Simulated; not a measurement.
# Ionic part of the static dielectric constant of NaHF₂ along c, with formal and with Born charges

The static dielectric constant sets how strongly a crystal screens a charged defect or a migrating ion. Its ionic part needs the lattice vibrations and the charges that the moving atoms carry. Formal charges cost nothing, whereas Born effective charges need a calculation of the electronic response. Sodium bifluoride, NaHF₂, is a sharp test of whether the cheap choice will do: its linear F–H–F anions lie along the c axis, so a field along c pulls the proton along its strong hydrogen bonds.

| quantity | symbol | value | unit | origin |
| --- | --- | --- | --- | --- |
| volume of the primitive cell | $\Omega$ | 47.963 | Å³ | computed [1] |
| electronic dielectric constant along this axis | $\varepsilon_\infty$ | 1.863 | – | computed [1] |
| transverse frequency of polar mode 1 | $\omega_1$ | 202.7 | cm⁻¹ | computed [1] |
| transverse frequency of polar mode 2 | $\omega_2$ | 1633 | cm⁻¹ | computed [1] |

[1] Computed: unnamed code, DFT PBEsol, scalar-relativistic, plane waves, PAW.

Constants: $e$ = 1.6022×10⁻¹⁹ C; $u$ = 1.6605×10⁻²⁷ kg; $e^2/4\pi\varepsilon_0$ = 14.4 eV Å; $c$ = 2.9979×10⁸ m/s.

The two fluorines move alike in both polar modes. The eigenvectors below belong to the mass-weighted force-constant matrix.

Atoms of the cell: mass (tabulated), formal charge (formal valence), Born charge along the axis, and the component along the axis of each mode's unit eigenvector of the mass-weighted matrix (computed: unnamed code, DFT PBEsol, scalar-relativistic, plane waves, PAW):

| atom | mass (u) | formal charge | Born charge | e, mode 1 | e, mode 2 |
| --- | --- | --- | --- | --- | --- |
| Na | 22.99 | 1 | 1.030 | 0.791 | −0.057 |
| H | 1.008 | 1 | 2.002 | −0.026 | 0.992 |
| F | 19.00 | −1 | −1.516 | −0.432 | −0.083 |
| F | 19.00 | −1 | −1.516 | −0.432 | −0.083 |

## A student's solution (contains a mistake)

*Each polar mode contributes $Kp^2/(\Omega\omega^2)$, where $K=e^2/[\varepsilon_0\,\mathrm{u}\,\text{Å}^3(2\pi c)^2]$ is about $5\times10^{7}$ in the units of the table. I start with the Born charges. The eigenvector gives the displacements in mode 1, so*

$$
p_1=1.03\times0.791+2.002\times(-0.026)+2\times(-1.516)\times(-0.432)=2.07
$$

*With $\omega_1=202.7$ cm⁻¹ this mode gives a contribution of about 100. Mode 2 is almost purely a motion of the proton, with $p_2$ about 2, and its high frequency leaves it only one or two. The ionic part is therefore about 100.*

## Tutor's comments: an eigenvector is not a displacement

The mistake is in $p_1$: each component has to be divided by $\sqrt{M}$ before it is a displacement. The units show it. The sum as written is a charge in $e$, while the formula needs $e/\sqrt{\mathrm{u}}$.

The centre of mass shows it too. If the entries were displacements, $\sum M e_\kappa$ would vanish in an optical mode, but sodium gives about $+18$ and the fluorines about $-16$. The sum that does vanish is $\sum\sqrt{M}\,e_\kappa$, with about $+3.8$ against $-3.8$.

Mode 2 would have given little warning. The proton dominates it and has a mass close to 1 u, so the same slip there changes $p_2$ by only about a tenth.

## From the energy in a field to the dielectric constant

Below, $e$ without an index is the elementary charge, and $e_{\kappa j}$ is the component of eigenvector $j$ on atom $\kappa$. Let the atoms shift by $u_\kappa$ along c in a macroscopic field $E$. In the harmonic approximation, and to first order in the coupling to the field, the energy of a cell is

$$
U=\frac12\sum_{\kappa\kappa'}\Phi_{\kappa\kappa'}u_\kappa u_{\kappa'}-eE\sum_\kappa Z_\kappa u_\kappa .
$$

The force constants $\Phi$ are those at zero macroscopic field, which is why transverse frequencies enter. The eigenvectors obey

$$
\sum_{\kappa'}\frac{\Phi_{\kappa\kappa'}}{\sqrt{M_\kappa M_{\kappa'}}}\,e_{\kappa' j}=\lambda_j e_{\kappa j},\qquad \lambda_j=(2\pi c\,\omega_j)^2,
$$

with $\omega_j$ as a wavenumber. Insert $u_\kappa=\sum_j e_{\kappa j}Q_j/\sqrt{M_\kappa}$. Because the eigenvectors are orthonormal, the double sum becomes diagonal:

$$
U=\sum_j\left(\frac12\lambda_jQ_j^2-p_j\,eE\,Q_j\right),\qquad p_j=\sum_\kappa\frac{Z_\kappa e_{\kappa j}}{\sqrt{M_\kappa}} .
$$

For a rigid translation $e_\kappa\propto\sqrt{M_\kappa}$, so $p\propto\sum Z_\kappa=0$, as it must be. Without the root of the mass this test fails.

Setting $\partial U/\partial Q_j=0$ gives $Q_j=p_jeE/\lambda_j$. The ionic polarization is $P=(e/\Omega)\sum_j p_jQ_j$, and $\Delta\varepsilon=P/(\varepsilon_0E)$, so

$$
\Delta\varepsilon=\frac{e^2}{\varepsilon_0\Omega}\sum_j\frac{p_j^2}{\lambda_j}=\frac{K}{\Omega}\sum_j\frac{p_j^2}{\omega_j^2}.
$$

The choice of $Z_\kappa$ is still open. Point ions that move rigidly carry their static charge. The Born charge is the actual dipole per unit shift, including any charge that flows along bonds or deforms the electron clouds.

## The conversion factor

With $e^2/\varepsilon_0=4\pi\times14.4$ eV Å, 1 eV $=1.6022\times10^{-19}$ J, 1 Å² $=10^{-20}$ m² and 100 cm to the metre,

$$
K=\frac{4\pi\times14.4\times1.6022\times10^{-19}}{1.6605\times10^{-27}\times10^{-20}\times(2\pi\times2.9979\times10^{8}\times100)^2}
=4.9210\times10^{7}\ \mathrm{cm^{-2}\,Å^3\,u}/e^2 .
$$

## Formal charges

$$
p_1^{\rm f}=\frac{0.791}{\sqrt{22.99}}-\frac{0.026}{\sqrt{1.008}}+\frac{2\times0.432}{\sqrt{19.00}}=0.337\ e/\sqrt{\mathrm{u}}
$$

$$
p_2^{\rm f}=-\frac{0.057}{\sqrt{22.99}}+\frac{0.992}{\sqrt{1.008}}+\frac{2\times0.083}{\sqrt{19.00}}=1.01\ e/\sqrt{\mathrm{u}}
$$

$$
\Delta\varepsilon^{\rm f}=\frac{4.9210\times10^{7}}{47.963}\left(\frac{0.337^2}{202.7^2}+\frac{1.01^2}{1633^2}\right)=3.23
$$

## Born charges

$$
p_1^{\rm b}=\frac{1.030\times0.791}{\sqrt{22.99}}-\frac{2.002\times0.026}{\sqrt{1.008}}+\frac{2\times1.516\times0.432}{\sqrt{19.00}}=0.419\ e/\sqrt{\mathrm{u}}
$$

$$
p_2^{\rm b}=-\frac{1.030\times0.057}{\sqrt{22.99}}+\frac{2.002\times0.992}{\sqrt{1.008}}+\frac{2\times1.516\times0.083}{\sqrt{19.00}}=2.02\ e/\sqrt{\mathrm{u}}
$$

$$
\Delta\varepsilon^{\rm b}=\frac{4.9210\times10^{7}}{47.963}\left(\frac{0.419^2}{202.7^2}+\frac{2.02^2}{1633^2}\right)=5.95
$$

Adding the electronic part gives the static constant along c:

$$
\varepsilon_s=\varepsilon_\infty+\Delta\varepsilon^{\rm b}=1.863+5.95=7.81 .
$$

## What the proton's charge does

The reference is the relaxed-ion response of the full density-functional calculation, not a measurement. Starting structures of one or more of the runs came from the Crystallography Open Database.

The runs behind the computed values (settings):

| task | program | k mesh | cutoff | occupations | volume an atom (Å³) | gap on the mesh (eV) |
| --- | --- | --- | --- | --- | --- | --- |
| phonons by linear response | unnamed code | 9×9×9 | 420 eV | fixed | 11.991 | 6.91 |

| quantity | this estimate | held against | unit | estimate less reference |
| --- | --- | --- | --- | --- |
| ionic part with formal charges, against the relaxed-ion response of the full calculation | 3.23 | 5.93 (a) | – | −2.70 (−46 %) |
| ionic part with Born charges, against the same | 5.95 | 5.93 (a) | – | +0.020 (+0.3 %) |

(a) Full calculation, as in [1].

The Born result agrees within the rounding of the inputs. The program sums the same expression, so this agreement checks the hand working and not the physics.

The formal charges miss nearly half of the response. Since both estimates share their frequencies and eigenvectors, the charges alone cause the shortfall. Sodium is not to blame, for its Born charge is almost its formal one. The proton's is twice its formal charge. A plausible reading is that, as the proton approaches one fluorine, electrons flow towards the other and add to the dipole.

This also matters in the slow mode, where sodium moves against the anion. Writing $d_\kappa=e_\kappa/\sqrt{M_\kappa}$ and using neutrality to eliminate the fluorine charge,

$$
p=Z_{\rm Na}(d_{\rm Na}-d_{\rm F})+Z_{\rm H}(d_{\rm H}-d_{\rm F}).
$$

If the anion moved rigidly, the second term would vanish and the proton's charge would be irrelevant. In mode 1, however, the proton moves only about a quarter as far as the fluorines. This lag accounts for most of the rise in $p_1$, and mode 1 supplies slightly more than half of the total gain in $\Delta\varepsilon$.

For NaHF₂, then, formal charges give the order of magnitude along c but not a usable value. The Born result is as good as the computed modes behind it: an error of 5 % in $\omega_1$ would change that mode's share by about 10 %.

## Where the formula holds

**Field and frequency.** The field must be weak enough for a linear response and must vary slowly compared with mode 1. Above $\omega_1$ that mode no longer follows, and above $\omega_2$ only the electronic part remains.

**Temperature.** In a harmonic well a field only shifts the centre, so thermal and zero-point motion leave the result unchanged. Real wells are anharmonic, especially the proton's, and the lattice expands; the frequencies and charges must then be taken at the temperature in question. On strong heating the compound gives off HF and the formula loses its object.

**Strain.** The cell was held fixed. Because R-3m has a centre of inversion, there is no piezoelectric strain, and a free cell has the same linear response.

**Size.** The field in the formula is the macroscopic field inside a bulk crystal. In small grains, surface charges and the grain's shape decide how it is related to the applied field.

**Defects and doping.** Mobile ions or carriers add conduction and, at low frequency, polarization at electrodes and grain boundaries, which can exceed the lattice part.

**Coupling along the hydrogen bond.** The proton must sit in a single well. If the fluorines were pulled far enough apart for two wells to form, hopping or tunnelling between them would replace the harmonic response of mode 2.

Wall times in the study that this comes from, which may hold more runs than are used here (PBEsol, NaHF2, 4 atoms, k-mesh 9×9×9, cutoff 420 eV), all on 2 threads of Arm Neoverse N1, shared host:

| run | runs | wall time |
| --- | --- | --- |
| cell relaxation | 2 | 11 to 18 s each |
| DFPT phonons | 1 | 2.6 min |
